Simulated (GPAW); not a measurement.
# FeCo (Wairauite): what the settings do to the optical spectrum

Aim: to see which settings the spectrum of FeCo (Wairauite) depends on, and what each costs.

Calculated with GPAW 26.7.0; DFT, PBE, plane-wave PAW (GPAW data sets), scalar-relativistic, RPA, optical limit.

### 1. Set-up

The structure is cubic, space group Pm-3m (No. 221). The conventional cell has a = 2.857 Å, b = 2.857 Å, c = 2.857 Å, α = 90.00°, β = 90.00°, γ = 90.00°. Co has 8 Fe at 2.47 Å nearest. Nearest to Fe lie 8 Co at 2.47 Å. Farther neighbours are not listed.

### 2. Ground state

First the ground state: is it a metal or has it a gap?

This step: DFT, PBE, plane-wave PAW (GPAW data sets), scalar-relativistic, ground state (GPAW 26.7.0).

Contents of gs.py:

```python
from ase import Atoms
from ase.dft.bandgap import bandgap
from gpaw import GPAW, PW, FermiDirac

atoms = Atoms(['Co', 'Fe'],
              cell=[[2.857000000000, 0.000000000000, 0.000000000000],
                    [0.000000000000, 2.857000000000, 0.000000000000],
                    [0.000000000000, 0.000000000000, 2.857000000000]],
              scaled_positions=[[0.000000000000, 0.000000000000, 0.000000000000],
                                [0.500000000000, 0.500000000000, 0.500000000000]],
              pbc=[True, True, True])
atoms.set_initial_magnetic_moments([2.0, 3.0])
atoms.calc = GPAW(mode=PW(400), xc='PBE', kpts={'size': (8, 8, 8), 'gamma': True},
                  occupations=FermiDirac(0.05), maxiter=150, txt='gs.txt')
print('energy (eV)', atoms.get_potential_energy())
print('Fermi level (eV)', atoms.calc.get_fermi_level())
print('valence electrons', atoms.calc.get_number_of_electrons())
print('gap (eV)', bandgap(atoms.calc, output=None)[0])
print('direct gap (eV)', bandgap(atoms.calc, direct=True, output=None)[0])
print('moments', atoms.get_magnetic_moments().round(3).tolist())
atoms.calc.write('gs.gpw')
```

On the command line:

```
OMP_NUM_THREADS=1 python gs.py
```

Numbers of over 12 decimals in the logs are rounded to 6 here.

What it wrote:

```text
__  _  _
 | _ |_)|_||  |
 |__||  | ||/\| - 26.7.0

Versions:
  Python: 3.12.14
  ASE:    3.29.0
  Numpy:  2.5.5
  Scipy:  1.18.1
  Libxc:  7.0.0

Input parameters:
  mode=PW(ecut=400.0),
  kpts=MonkhorstPack(size=(8, 8, 8), gamma=True),
  maxiter=150,
  occupations=Occupations(name='fermi-dirac', width=0.05, fixmagmom=False),
  xc=XC(name='PBE')

Diagonalizing LCAO Hamiltonian
Converting LCAO to pw mode
   .------.
[...]
|         15 |        24.679 |     0.000 |        25.773 |     0.000 |
|        ... |               |           |               |           |
|         17 |        35.432 |     0.000 |        37.509 |     0.000 |

No gap
No difference between direct/indirect transitions

--- standard output ---
energy (eV) -17.032047
Fermi level (eV) 10.212936
valence electrons 17.0
gap (eV) 0.0
direct gap (eV) 0.0
moments [1.845, 2.844]
[key lines of the parts left out:]
Converged in 12 steps
Free energy:     -17.036653
dipole moment: (-7.726784, -7.726784, -7.726784)  # |e|*Ang
```

Run time: 12 s. Hardware: 1 thread of Arm Neoverse V2, shared host; peak memory 0.13 GiB.

Read-outs, printed or worked out from the files:

| Item | Value |
| --- | --- |
| energy | -17.03 eV |
| Fermi energy | 10.21 eV |
| electrons | 17 |
| site moments | 1.845, 2.844 μB |

There are states at the Fermi level within the smearing, so the occupations stay smeared and the carriers get a Drude term.

### 3. Bands for the response

The response needs many more empty bands than the density does.

This step: DFT, PBE, plane-wave PAW (GPAW data sets), scalar-relativistic, bands at fixed density (GPAW 26.7.0).

Contents of nscf.py:

```python
from ase.dft.bandgap import bandgap
from gpaw import GPAW, FermiDirac

calc = GPAW('gs.gpw').fixed_density(kpts={'size': (16, 16, 16), 'gamma': True}, nbands=30, convergence={'bands': 24},
                                    occupations=FermiDirac(0.05), txt='nscf.txt')
print('gap (eV)', bandgap(calc, output=None)[0])
print('direct gap (eV)', bandgap(calc, direct=True, output=None)[0])
print('top band over the Fermi level (eV)', min(calc.get_eigenvalues(kpt=k)[23] for k in range(len(calc.get_ibz_k_points()))) - calc.get_fermi_level())
calc.write('full.gpw', mode='all')
```

On the command line:

```
OMP_NUM_THREADS=1 python nscf.py
```

What it wrote:

```text
Diagonalizing LCAO Hamiltonian
Converting LCAO to pw mode
convergence criteria:
- Maximum integral of absolute [eigenst]ate change: 4e-08 eV^2 / valence electron
maximum number of iterations: 150

SCF iterations
|iter     |      energy | eigst |  dens |  magmom |
|iter:   1||             | +2.20 |       |  +4.6270|
|iter:   2||             | +1.17 |       |  +4.6270|
|iter:   3||             | +0.34 |       |  +4.6270|
[...]
|iter:  26||             | -7.21 |       |  +4.6270|
|iter:  27||             | -7.32 |       |  +4.6270|
|iter:  28||             | -7.45c|       |  +4.6270|
SCF steps: 28
  __  _  _
 | _ |_)|_||  |
 |__||  | ||/\| - 26.7.0

Versions:
  Python: 3.12.14
  ASE:    3.29.0
  Numpy:  2.5.5
  Scipy:  1.18.1
  Libxc:  7.0.0

Input parameters:
  mode=PW(ecut=400.0),
  convergence={'bands': 24},
  gpts=array([14, 14, 14]),
  kpts=MonkhorstPack(size=(16, 16, 16), gamma=True),
  maxiter=150,
  nbands=30,
  occupations=Occupations(name='fermi-dirac', width=0.05, fixmagmom=False),
  parallel={},
  xc=XC(name='PBE')

--- standard output ---
gap (eV) 0.0
direct gap (eV) 0.0
top band over the Fermi level (eV) 25.323544
```

Wall time 2 min (1 thread); peak memory 0.25 GiB.

### 4. Dielectric function, RPA

Local fields let the induced charge screen the field inside the cell, which as a rule lowers ε, most along directions where the density is uneven.

This step: DFT, PBE, plane-wave PAW (GPAW data sets), scalar-relativistic, RPA, optical limit (GPAW 26.7.0).

Contents of df.py:

```python
from gpaw.response.df import DielectricFunction

df = DielectricFunction('full.gpw', frequencies={'type': 'nonlinear', 'domega0': 0.03, 'omega2': 8},
                        ecut=50,
                        eta=0.1,
                        nbands=24,
                        rate=0.03,
                        txt='df.txt')
for direction in ['x']:
    df.get_dielectric_function(xc='RPA', direction=direction, filename=f'df_{direction}.csv')
```

On the command line:

```
OMP_NUM_THREADS=1 python df.py
```

What it wrote:

```text
Using integrator: PointIntegrator
NonLinearFrequencyDescriptor(from 0.000 to 41.107 eV, 439 points)
Nonperiodic BCs:  [False False False]
Using integrator: PointIntegrator
NonLinearFrequencyDescriptor(from 0.000 to 41.107 eV, 439 points)
Nonperiodic BCs:  [False False False]
Using integrator: PointIntegrator

Calculating chi0 body with:
    Ground state adapter containing:
    Number of spins: 2
    Number of kpoints: 4096
    Number of irreducible kpoints: 165
    Number of completely occupied states: 4
    Number of partially occupied states: 12

[...]
Integral kind: spectral function wings

Calculating drude chi0 with:
    Number of frequency points:439
    Plasma frequency decay rate: 0.03 eV

    Ground state adapter containing:
    Number of spins: 2
    Number of kpoints: 4096
    Number of irreducible kpoints: 165
    Number of completely occupied states: 4
    Number of partially occupied states: 12

Symmetries of q_c:
    Direct symmetries (Uq -> q): 48
    Indirect symmetries (TUq -> q): 0
In total 48 allowed symmetries.

165 groups of equivalent kpoints. 95.9716796875% reduction.

Integral kind: intraband
Plasma frequency:
[[5.16+0.j 0.  +0.j 0.  +0.j]
 [0.  +0.j 5.16+0.j 0.  +0.j]
 [0.  +0.j 0.  +0.j 5.16+0.j]]
```

It took 14 s on 1 thread; peak memory 0.26 GiB.

The Im ε, E ∥ x has structure finer than the step of the table below, so its rows give means over 1 eV, whole bins alone (the curve runs from 0.305 to 25.3 eV). Peaks (eV: height): 0.9: 27.5, 2.5: 23.8.

Sum at mesh points, not converged in k. Im ε, E ∥ x against photon energy; means over each step:

| photon energy (eV) | Im ε, E ∥ x |
| --- | --- |
| 1 | 22.4 |
| 2 | 20.7 |
| 3 | 16.4 |
| 4 | 6.61 |
| 5 | 3.83 |
| 6 | 4.13 |
| 7 | 3.58 |
| 8 | 2.25 |
| 9 | 2.56 |
| 10 | 2.62 |
| 11 | 2.16 |
| 12 | 1.93 |
| 13 | 1.67 |
| 14 | 1.32 |
| 15 | 1.16 |
| 16 | 0.943 |
| 17 | 0.885 |
| 18 | 0.897 |
| 19 | 0.972 |
| 20 | 0.996 |
| 21 | 0.883 |
| 22 | 0.742 |
| 23 | 0.571 |
| 24 | 0.449 |

### 5. Broadening, 0.5 eV

The broadening is typed; it stands in for lifetimes and for the finite mesh, and it sets peak heights.

Edit df.py of step 4 so:

```diff
@@ -4,3 +4,3 @@
                         ecut=50,
-                        eta=0.1,
+                        eta=0.5,
                         nbands=24,
```

On the command line:

```
OMP_NUM_THREADS=1 python df.py
```

What it wrote:

```text
Using integrator: PointIntegrator
NonLinearFrequencyDescriptor(from 0.000 to 41.107 eV, 439 points)
Nonperiodic BCs:  [False False False]
Using integrator: PointIntegrator
NonLinearFrequencyDescriptor(from 0.000 to 41.107 eV, 439 points)
Nonperiodic BCs:  [False False False]
Using integrator: PointIntegrator

Calculating chi0 body with:
    Ground state adapter containing:
    Number of spins: 2
    Number of kpoints: 4096
    Number of irreducible kpoints: 165
    Number of completely occupied states: 4
    Number of partially occupied states: 12

[...]
Integral kind: spectral function wings

Calculating drude chi0 with:
    Number of frequency points:439
    Plasma frequency decay rate: 0.03 eV

    Ground state adapter containing:
    Number of spins: 2
    Number of kpoints: 4096
    Number of irreducible kpoints: 165
    Number of completely occupied states: 4
    Number of partially occupied states: 12

Symmetries of q_c:
    Direct symmetries (Uq -> q): 48
    Indirect symmetries (TUq -> q): 0
In total 48 allowed symmetries.

165 groups of equivalent kpoints. 95.9716796875% reduction.

Integral kind: intraband
Plasma frequency:
[[5.16+0.j 0.  +0.j 0.  +0.j]
 [0.  +0.j 5.16+0.j 0.  +0.j]
 [0.  +0.j 0.  +0.j 5.16+0.j]]
```

Elapsed: 14 s, on 1 thread; peak memory 0.27 GiB.

The Im ε has structure finer than the step of the table below, so its rows give means over 1 eV, whole bins alone (the curve runs from 0.305 to 25.3 eV). Peaks (eV: height): base run 0.9: 27.5, 2.5: 23.8.

The runs together. Table of Im ε by photon energy; means over each step:

| photon energy (eV) | base run | broadening, 0.5 eV |
| --- | --- | --- |
| 1 | 22.4 | 21.3 |
| 2 | 20.7 | 17.3 |
| 3 | 16.4 | 13.7 |
| 4 | 6.61 | 7.31 |
| 5 | 3.83 | 4.55 |
| 6 | 4.13 | 4.10 |
| 7 | 3.58 | 3.49 |
| 8 | 2.25 | 2.59 |
| 9 | 2.56 | 2.58 |
| 10 | 2.62 | 2.48 |
| 11 | 2.16 | 2.16 |
| 12 | 1.93 | 1.92 |
| 13 | 1.67 | 1.66 |
| 14 | 1.32 | 1.38 |
| 15 | 1.16 | 1.18 |
| 16 | 0.943 | 1.01 |
| 17 | 0.885 | 0.935 |
| 18 | 0.897 | 0.924 |
| 19 | 0.972 | 0.965 |
| 20 | 0.996 | 0.961 |
| 21 | 0.883 | 0.866 |
| 22 | 0.742 | 0.738 |
| 23 | 0.571 | 0.605 |
| 24 | 0.449 | 0.517 |

### 6. Local-field cutoff, 15 eV

The size of the dielectric matrix is changed.

Edit df.py of step 5 so:

```diff
@@ -3,4 +3,4 @@
 df = DielectricFunction('full.gpw', frequencies={'type': 'nonlinear', 'domega0': 0.03, 'omega2': 8},
-                        ecut=50,
-                        eta=0.5,
+                        ecut=15,
+                        eta=0.1,
                         nbands=24,
```

On the command line:

```
OMP_NUM_THREADS=1 python df.py
```

What it wrote:

```text
Using integrator: PointIntegrator
NonLinearFrequencyDescriptor(from 0.000 to 41.107 eV, 439 points)
Nonperiodic BCs:  [False False False]
Using integrator: PointIntegrator
NonLinearFrequencyDescriptor(from 0.000 to 41.107 eV, 439 points)
Nonperiodic BCs:  [False False False]
Using integrator: PointIntegrator

Calculating chi0 body with:
    Ground state adapter containing:
    Number of spins: 2
    Number of kpoints: 4096
    Number of irreducible kpoints: 165
    Number of completely occupied states: 4
    Number of partially occupied states: 12

[...]
Integral kind: spectral function wings

Calculating drude chi0 with:
    Number of frequency points:439
    Plasma frequency decay rate: 0.03 eV

    Ground state adapter containing:
    Number of spins: 2
    Number of kpoints: 4096
    Number of irreducible kpoints: 165
    Number of completely occupied states: 4
    Number of partially occupied states: 12

Symmetries of q_c:
    Direct symmetries (Uq -> q): 48
    Indirect symmetries (TUq -> q): 0
In total 48 allowed symmetries.

165 groups of equivalent kpoints. 95.9716796875% reduction.

Integral kind: intraband
Plasma frequency:
[[5.16+0.j 0.  +0.j 0.  +0.j]
 [0.  +0.j 5.16+0.j 0.  +0.j]
 [0.  +0.j 0.  +0.j 5.16+0.j]]
```

Run time: 14 s. Hardware: 1 thread; peak memory 0.27 GiB.

This step gave:

| Property | Result |
| --- | --- |
| centre of weight of the strongest loss peak in the window | 19.06 eV |

The local-field cutoff is low, so local fields may not be converged.

The Im ε has structure finer than the step of the table below, so its rows give means over 1 eV, whole bins alone (the curve runs from 0.305 to 25.3 eV). Peaks (eV: height): base run 0.9: 27.5, 2.5: 23.8; local-field cutoff, 15 eV 0.9: 27.8, 2.5: 24.0.

The runs together. Table of Im ε by photon energy; means over each step:

| photon energy (eV) | base run | local-field cutoff, 15 eV |
| --- | --- | --- |
| 1 | 22.4 | 22.5 |
| 2 | 20.7 | 20.9 |
| 3 | 16.4 | 16.5 |
| 4 | 6.61 | 6.63 |
| 5 | 3.83 | 3.84 |
| 6 | 4.13 | 4.17 |
| 7 | 3.58 | 3.62 |
| 8 | 2.25 | 2.29 |
| 9 | 2.56 | 2.61 |
| 10 | 2.62 | 2.66 |
| 11 | 2.16 | 2.18 |
| 12 | 1.93 | 1.95 |
| 13 | 1.67 | 1.69 |
| 14 | 1.32 | 1.33 |
| 15 | 1.16 | 1.16 |
| 16 | 0.943 | 0.944 |
| 17 | 0.885 | 0.882 |
| 18 | 0.897 | 0.889 |
| 19 | 0.972 | 0.952 |
| 20 | 0.996 | 0.970 |
| 21 | 0.883 | 0.847 |
| 22 | 0.742 | 0.710 |
| 23 | 0.571 | 0.533 |
| 24 | 0.449 | 0.416 |

### 7. One more variant

In this try the input is made faulty on purpose, to show what that does.

Edit df.py of step 6 so:

```diff
@@ -3,5 +3,5 @@
 df = DielectricFunction('full.gpw', frequencies={'type': 'nonlinear', 'domega0': 0.03, 'omega2': 8},
-                        ecut=15,
+                        ecut=50,
                         eta=0.1,
-                        nbands=24,
+                        nbands=10,
                         rate=0.03,
```

On the command line:

```
OMP_NUM_THREADS=1 python df.py
```

What it wrote:

```text
Using integrator: PointIntegrator
NonLinearFrequencyDescriptor(from 0.000 to 10.735 eV, 231 points)
Nonperiodic BCs:  [False False False]
Using integrator: PointIntegrator
NonLinearFrequencyDescriptor(from 0.000 to 10.735 eV, 231 points)
Nonperiodic BCs:  [False False False]
Using integrator: PointIntegrator

Calculating chi0 body with:
    Ground state adapter containing:
    Number of spins: 2
    Number of kpoints: 4096
    Number of irreducible kpoints: 165
    Number of completely occupied states: 4
    Number of partially occupied states: 12

    Linear response parametrization:
    q_c: [0.0, 0.0, 0.0]
    Number of frequency points: 231
    Planewave cutoff: 50.0
    Number of bands: 10
    Number of planewaves: 19
    Broadening (eta): 0.1

Integrating chi0 body.

Symmetries of q_c:
    Direct symmetries (Uq -> q): 48
    Indirect symmetries (TUq -> q): 0
In total 48 allowed symmetries.

165 groups of equivalent kpoints. 95.9716796875% reduction.

Integral kind: spectral function

Calculating chi0 optical extensions with:
    Ground state adapter containing:
    Number of spins: 2
    Number of kpoints: 4096
    Number of irreducible kpoints: 165
    Number of completely occupied states: 4
    Number of partially occupied states: 12

    Linear response parametrization:
    Number of frequency points: 231
    Planewave cutoff: 50.0
    Number of bands: 10
    Number of planewaves: 19
    Broadening (eta): 0.1
Integrating chi0 head and wings.

Symmetries of q_c:
    Direct symmetries (Uq -> q): 48
    Indirect symmetries (TUq -> q): 0
In total 48 allowed symmetries.

165 groups of equivalent kpoints. 95.9716796875% reduction.

Integral kind: spectral function wings

Calculating drude chi0 with:
    Number of frequency points:231
    Plasma frequency decay rate: 0.03 eV

    Ground state adapter containing:
    Number of spins: 2
    Number of kpoints: 4096
    Number of irreducible kpoints: 165
    Number of completely occupied states: 4
    Number of partially occupied states: 12

Symmetries of q_c:
    Direct symmetries (Uq -> q): 48
    Indirect symmetries (TUq -> q): 0
In total 48 allowed symmetries.

165 groups of equivalent kpoints. 95.9716796875% reduction.

Integral kind: intraband
Plasma frequency:
[[5.16+0.j 0.  +0.j 0.  +0.j]
 [0.  +0.j 5.16+0.j 0.  +0.j]
 [0.  +0.j 0.  +0.j 5.16+0.j]]
```

The job ended after 9.2 s (1 thread; peak memory 0.27 GiB).

The run finished. A setting was moved off its sound value on purpose, so it serves as a test and not as the result.

The fault put into the input: too few bands in the response.

The cure is to go back to the base run's input.

The runs together. Table of Im ε by photon energy; read off at these points:

| photon energy (eV) | sound run | this run |
| --- | --- | --- |
| 0.5 | 32.5 | 19.8 |
| 1.0 | 26.8 | 22.7 |
| 1.5 | 20.4 | 14.2 |
| 2.0 | 20.4 | 15.6 |
| 2.5 | 23.7 | 17.5 |
| 3.0 | 14.5 | 9.63 |
| 3.5 | 10.6 | 4.95 |
| 4.0 | 6.06 | 2.13 |
| 4.5 | 4.60 | 1.34 |
| 5.0 | 3.78 | 0.882 |
| 5.5 | 3.59 | 0.611 |
| 6.0 | 3.45 | 0.461 |
| 6.5 | 5.77 | 0.448 |
| 7.0 | 3.17 | 0.341 |
| 7.5 | 2.27 | 0.174 |
| 8.0 | 2.02 | 0.115 |
| 8.5 | 2.42 | 0.0648 |
| 9.0 | 2.72 | 0.0398 |
| 9.5 | 2.82 | 0.0249 |
| 10.0 | 2.68 | 0.0181 |
| 10.5 | 2.29 | 0.0149 |
| 11.0 | 2.15 | - |
| 11.5 | 2.14 | - |
| 12.0 | 2.01 | - |
| 12.5 | 1.81 | - |
| 13.0 | 1.69 | - |
| 13.5 | 1.47 | - |
| 14.0 | 1.26 | - |
| 14.5 | 1.21 | - |
| 15.0 | 1.21 | - |
| 15.5 | 0.982 | - |
| 16.0 | 0.924 | - |
| 16.5 | 0.920 | - |
| 17.0 | 0.927 | - |
| 17.5 | 0.818 | - |
| 18.0 | 0.922 | - |
| 18.5 | 0.905 | - |
| 19.0 | 0.941 | - |
| 19.5 | 1.13 | - |
| 20.0 | 0.974 | - |
| 20.5 | 0.970 | - |
| 21.0 | 0.887 | - |
| 21.5 | 0.786 | - |
| 22.0 | 0.771 | - |
| 22.5 | 0.601 | - |
| 23.0 | 0.572 | - |
| 23.5 | 0.497 | - |
| 24.0 | 0.459 | - |
| 24.5 | 0.421 | - |
| 25.0 | 0.463 | - |

### 8. What came out

The carriers' damping of 0.03 eV is typed, not computed; it shapes the response at the lowest energies. The magnetic state comes from one start and need not be the lowest. The curves end at 25 eV, about where the summed bands run out. In this version of GPAW the matrix elements of the optical limit are incomplete, which can lower ε − 1 by up to a tenth where first-row anions or d states rule, and shift it by more in d metals. GPAW's carrier term has the form −ωp²/(ω + i·rate)², which damps like twice the rate and fails at low energy, so the curves leave the lowest energies out. In the base run the sum runs over mesh points 0.14 Å⁻¹ apart with no interpolation, so peaks are partly noise of the mesh, and the Drude plasma energy, a sum over the Fermi surface, isn't converged.

[Machine, clock and banner lines and Python warnings are left out of the logs.]

[Logs are printed without paths, hosts, clocks, repeated set-up lines and the standing remarks that a program may print on its own settings, such as how far it seeks lower states.]

[Hosts, paths, dates, database ids (printed as entryN), source tags and the programs' standing remarks are cut or masked in the printed files.]
